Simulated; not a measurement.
# ZrO2 (Cubic zirconia, Fm-3m): modes against biaxial strain in the (001) plane, part 3 of 3

Wanted: the shifts of the zone-centre modes of ZrO2 (Cubic zirconia, Fm-3m) with strain.

DFT LDA, scalar-relativistic, plane waves, PAW; PAW set soft_1.

So far, highest optical mode at the zone centre (no LO-TO term) (cm⁻¹): step 4 (zone-centre response at rest) 580; step 6 (strain 4 %) 584.

The database entry behind the starting cell differs from later determinations by our own check (about 0.5 % short), so it need not match the best structure at ambient conditions.

### 7. A member of the series: biaxial strain of -4 % in the (001) plane

The cell takes a biaxial strain of -4 % in the (001) plane. The strained lengths are held, while the rest of the cell and the atoms relax.

input.yaml

```yaml
crystal:
  lattice:
    - [0.0, 2.4127073985, 2.5468795384]
    - [2.4127073985, 0.0, 2.5468795384]
    - [2.4127073985, 2.4127073985, 0.0]
  atoms:
    - { symbol: O, position: [0.25, 0.25, 0.25] }
    - { symbol: O, position: [0.75, 0.75, 0.75] }
    - { symbol: Zr, position: [0.0, 0.0, 0.0] }
  conventional_axes: [[-1, 1, 1], [1, -1, 1], [1, 1, -1]]
kpoints:
  mp_grid: { grid: [8, 8, 8] }
hamiltonian:
  xc: lda
  pseudopotentials: { kind: paw, paw: { folder: soft_1 }, xc_functional: pbe }
scf:
  occupations: { method: fixed }
output:
  forces: true
  stress: true
  eigenvalues: true
relax:
  adjacent_minimum: "off"
  f_tol: 0.001
  max_steps: 60
  cell: { stress_tol: 0.01, fix: [a, b, gamma] }
```

On the command line:

```
$ dft run input.yaml --threads 4 --pin off --max-ram 10240MiB --backend cpu --events-out ev --progress --plain --runs-dir out
```

Numbers of over 12 decimals in the logs are rounded to 6 here.

The log of the run:

```text
[...]
Crystal: 3 atoms, lattice volume = 29.652 Å³
Basis set: ecut = 420 eV, 561 PW (Γ)
Bands: 16, of which v1, the nominal top of the filled ones, is band 12 counted from 1 (11 counted from 0)
Symmetry: 16 space group operations
[...]
k-points: 59 of 512
[...]
--- Relaxed structure (5 steps of the walk, 5 accepted, 2 SCFs on fresh bases) ---
[...]
cell:  # Å, volume = 29.7974 Å³
    - [0.0, 2.4127073985, 2.559403]
    - [2.4127073985, 0.0, 2.559403]
    - [2.4127073985, 2.4127073985, 0.0]
  atoms:
    - { symbol: O, position: [0.25, 0.25, 0.250000] }
    - { symbol: O, position: [0.75, 0.75, 0.75] }
    - { symbol: Zr, position: [0, 0, 0] }
[key lines of the parts left out:]
SCF converged after 5 iterations
Free energy (F): -5193.358464 eV
Fermi energy:    13.738624 eV
P = ⅓ Tr σ = 19.7039 GPa (197.039 kbar)
```

The job ended after 17 s (4 threads of Intel Xeon at 2.50GHz (Skylake/Cascade Lake), shared host; peak memory 0.34 GiB; 28 s of CPU time).

Step by step:

```
step  energy less that of the first step (eV)  largest force component (eV/Å)  pressure (GPa)  volume (Å³)
   1                                   0.0000                          0.0000           21.41        29.65
   2                                  -0.0003                          0.0000           18.94        29.86
   3                                  -0.0009                          0.0000           19.69        29.80
   4                                  -0.0009                          0.0000           19.70        29.79
  5*                                  -0.0014                          0.0000           19.73        29.79
   6                                  -0.0014                          0.0000           19.70        29.80
  7*                                  -0.0014                          0.0000           19.70        29.80
```

Relaxation steps marked * repeat the geometry before them on a plane-wave basis chosen anew for their cell, so energy and pressure can jump there.

The run keeps the 16 symmetry operations that it works with, so distortions that break them were not tested.

```
conventional cell, symmetrised  before  after  change
                         a (Å)   3.412  3.412  +0.0 %
                         b (Å)   3.412  3.412  +0.0 %
                         c (Å)   5.094  5.119  +0.5 %
              volume (Å³/atom)    9.88   9.93  +0.5 %
```

Final coordinates:

```cif
data_structure
_symmetry_space_group_name_H-M 'P 1'
_symmetry_Int_Tables_number 1
_cell_length_a 3.5173
_cell_length_b 3.5173
_cell_length_c 3.4121
_cell_angle_alpha 60.985
_cell_angle_beta 60.985
_cell_angle_gamma 58.030
_cell_volume 29.80
loop_
_atom_site_label
_atom_site_type_symbol
_atom_site_fract_x
_atom_site_fract_y
_atom_site_fract_z
_atom_site_occupancy
O1 O 0.25000 0.25000 0.25000 1
O2 O 0.75000 0.75000 0.75000 1
Zr3 Zr 0.00000 0.00000 0.00000 1
```

Numbers from this step:

```yaml
pressure: 19.70 GPa
gap_on_the_k_mesh: 2.798 eV
volume_per_atom: 9.932 Å³
```

The forces vanish by symmetry.

The cell grew by 0.5 % in volume.

### 8. Zone-centre modes of the member: biaxial strain of -4 % in the (001) plane

The zone-centre modes follow for biaxial strain of -4 % in the (001) plane, with the response to a field.

input.yaml, the sections that differ from step 7:

```yaml
crystal:
  lattice:
    - [0.0, 2.4127073985, 2.5594029956]
    - [2.4127073985, 0.0, 2.5594029956]
    - [2.4127073985, 2.4127073985, 0.0]
  atoms:
    - { symbol: O, position: [0.25, 0.25, 0.25] }
    - { symbol: O, position: [0.75, 0.75, 0.75] }
    - { symbol: Zr, position: [0.0, 0.0, 0.0] }
output:
  eigenvalues: true
phonons:
  method: dfpt
  dielectric: true
  rigid_motions: translations
# kpoints, hamiltonian, scf: as in step 7
# relax: removed
```

The log of the run:

```text
[...]
Crystal: 3 atoms, lattice volume = 29.797 Å³
Basis set: ecut = 420 eV, 569 PW (Γ), exchange–correlation on 48×48×48 points (8 copies of the dense FFT grid, shifted against one another)
Bands: 16, of which v1, the nominal top of the filled ones, is band 12 counted from 1 (11 counted from 0)
Symmetry: 16 space group operations
k-points: 260 of 512 (irreducible under 1 space group operation, time reversal used)
[...]
optical modes at Γ + LO–TO along q̂ = [1.0000, 0.0000, 0.0000]:
      ω (cm⁻¹)  modes    IR ((D/Å)²/amu)
[...]
optical modes at Γ + LO–TO along q̂ = [0.0000, 1.0000, 0.0000]:
      ω (cm⁻¹)  modes    IR ((D/Å)²/amu)
[...]
optical modes at Γ + LO–TO along q̂ = [0.0000, 0.0000, 1.0000]:
      ω (cm⁻¹)  modes    IR ((D/Å)²/amu)
        321.80      2            62.2801
        569.20      1             0.0000
        666.67      2             0.0000
        725.81      1            35.6479
[key lines of the parts left out:]
SCF converged after 9 iterations
Free energy (F): -5193.358466 eV
Fermi energy:    13.738624 eV
```

Run time: 1.7 min. Hardware: 4 threads; peak memory 0.78 GiB; 4 min of CPU time.

Numbers from this step:

```yaml
sum_rule_residual_before_enforcement: 2.69e-5 eV/Å²
miss_of_the_charge_sum_rule: 4.36e-4 e
estimated_error_of_the_dielectric_tensor: 0.01577
estimated_error_of_the_born_charges: 0.02011 e
highest_optical_mode_at_the_zone_centre_no_lo_to_term: 666.7 cm⁻¹
lowest_optical_zone_centre_mode: 321.8 cm⁻¹
mean_high_frequency_dielectric_constant: 5.813
largest_born_charge_third_of_the_trace: 5.786 e
mean_static_dielectric_constant: 28.04
top_of_the_zone_centre_spectrum_with_the_field: 725.8 cm⁻¹
```

Without the LO-TO term. Patterns of degenerate modes are one choice out of their space. Modes at Γ, with each element's share of the kinetic energy:

```
mode  frequency (cm⁻¹)  symmetry  O %  Zr %
   1               0.0  acoustic   26    74
   2               0.0  acoustic   26    74
   3               0.0  acoustic   26    74
   4             321.8        Eu   74    26
   5             321.8        Eu   74    26
   6             328.6       A2u   74    26
   7             569.2       B1g  100     0
   8             666.7        Eg  100     0
   9             666.7        Eg  100     0
```

Transverse modes. Lines of the infrared spectrum (strongest = 100):

```
position (cm⁻¹)  label  relative intensity
            322     Eu                 100
            329    A2u                  57
            569    B1g                 0.0
            667     Eg                 0.0
```

Without the LO-TO term the lowest optical mode is real, 322 cm⁻¹, and the highest lies at 666.7 cm⁻¹.

Between step 4 and this run (strain -4 %) the value for the highest optical mode at the zone centre (no LO-TO term) moves from 580 cm⁻¹ to 667 cm⁻¹ (+15 %).

### 9. The series together

The members are set side by side, also those not shown above.

Stress is positive in compression; energies are extrapolated to zero smearing, and E0 is that at rest; the axis is the normal of the plane; the edges not held and the atoms are relaxed in each cell. State of the crystal along the series:

```
strain (%)  in-plane stress (GPa)  free strain along [001] (%)  E - E0 (meV/atom)  gap on mesh (eV)  ε∞ along the axis  ε∞ across the axis, mean  ε0 along the axis  ε0 across the axis, mean  largest Born charge in size, a third of the trace (e)  top mode with the field, highest of q along x, y and z (cm⁻¹)
        -4                  29.55                        1.837              73.61             2.798              6.093                     5.674              29.72                      27.2                                                  5.786                                                          725.8
        -3                  21.43                        1.339              40.61              2.98              6.002                     5.694              30.96                     28.79                                                  5.771                                                          710.3
        -2                  13.82                       0.8662              17.73             3.131              5.921                     5.721              32.55                     30.86                                                  5.758                                                            695
        -1                  6.679                       0.4196              4.339             3.254              5.855                     5.757              34.57                     33.56                                                  5.749                                                          679.5
         0              -0.003865                            0                  0             3.351              5.801                     5.801              37.14                     37.14                                                  5.743                                                            664
         1                 -6.243                      -0.3958              4.205             3.135              5.758                     5.852              40.44                     41.98                                                   5.74                                                          652.4
         2                 -12.06                      -0.7648              16.45             2.925              5.725                     5.909              44.76                     48.79                                                  5.739                                                          640.5
         3                 -17.48                       -1.107              36.33              2.72              5.704                     5.972              50.56                     58.95                                                   5.74                                                            628
         4                 -22.51                       -1.426              63.35             2.521              5.694                     6.046              58.64                     75.54                                                  5.744                                                          615.1
```

Without the LO-TO term; optical modes are counted from below at rest and tracked from member to member by their patterns, and modes that stay within 0.3 cm⁻¹ of each other stand once; labels, where given, are those at rest, then, where named, those of the strained cell; the edges not held and the atoms are relaxed in each cell. Optical modes along the series:

```
strain (%)  optical mode 1 T1u to Eu pair part (cm⁻¹)  optical mode 2 T1u to A2u single part (cm⁻¹)  optical mode 3 T2g to Eg pair part (cm⁻¹)  optical mode 4 T2g single part (cm⁻¹)
        -4                                      321.8                                         328.6                                      666.7                                  569.2
        -3                                      309.2                                         312.8                                      645.2                                    573
        -2                                      295.2                                         296.4                                      623.7                                  576.1
        -1                                      279.6                                         279.6                                      602.1                                  578.5
         0                                      262.4                                         262.4                                      580.3                                  580.3
         1                                      243.6                                         244.7                                      558.4                                  581.7
         2                                      222.9                                         226.5                                      536.3                                  582.7
         3                                      199.9                                         207.6                                      513.9                                  583.4
         4                                        174                                         187.9                                      491.3                                  583.8
```

Value and slope at zero strain of a cubic (a lower polynomial where under five rows exist) through the rows within 2 % of rest. Slopes at rest:

```
                                 mode  frequency (cm⁻¹)  shift per percent of strain (cm⁻¹)  shift per GPa of compressive stress (cm⁻¹)
   optical mode 1 T1u to Eu pair part             262.4                              -17.97                                        2.78
optical mode 2 T1u to A2u single part             262.4                              -17.45                                         2.7
   optical mode 3 T2g to Eg pair part             580.3                              -21.86                                        3.38
       optical mode 4 T2g single part             580.3                                1.61                                       -0.25
```

### 10. What came out

```
members                                                          : 9
highest optical mode at the zone centre (no LO-TO term), at rest : 580.3 cm⁻¹
biaxial modulus in the (001) plane                               : 646 GPa
optical mode 1 T1u to Eu pair part, shift per percent            : -17.97 cm⁻¹
optical mode 2 T1u to A2u single part, shift per percent         : -17.45 cm⁻¹
optical mode 3 T2g to Eg pair part, shift per percent            : -21.86 cm⁻¹
optical mode 4 T2g single part, shift per percent                : 1.61 cm⁻¹
```

In words: The stress changes by 6.46 GPa for each percent, a biaxial modulus of 646 GPa in the (001) plane. For each percent the free edge responds with -0.41 %. The strain lowers the symmetry: the level at 580.3 cm⁻¹ splits, into 666.7 and 569.2 cm⁻¹ at -4 %. Within 2 % of rest optical mode 4 T2g single part bends away from a straight line, so a single slope holds only near rest. The fastest shift in the table of slopes is -21.9 cm⁻¹ for each percent (optical mode 3 T2g to Eg pair part), or 3.4 cm⁻¹ for each GPa of compressive stress. For small strain, the measured shift of a line that Raman or infrared light can see, divided by its slope, estimates the stress, if the state of stress is of this kind. For infrared-active modes these slopes hold for the transverse lines; longitudinal ones carry the field and shift otherwise. These are harmonic frequencies at zero temperature: anharmonic shifts, linewidths and thermal expansion are left out. The PAW files were made for PBE; the program adapts parts of them to the functional of the run, but their partial waves stay those of PBE, an approximation that was not tested in this session. Only the zone centre was solved, so an instability at another wavevector cannot show here. The cubic phase of this oxide is a high-temperature one, known to be unstable at zero temperature to an oxygen mode at X.

[Logs are printed without paths, hosts, clocks, repeated set-up lines and the standing remarks that a program may print on its own settings, such as how far it seeks lower states.]

[Hosts, paths, dates, database ids (printed as entryN), source tags and the programs' standing remarks are cut or masked in the printed files.]
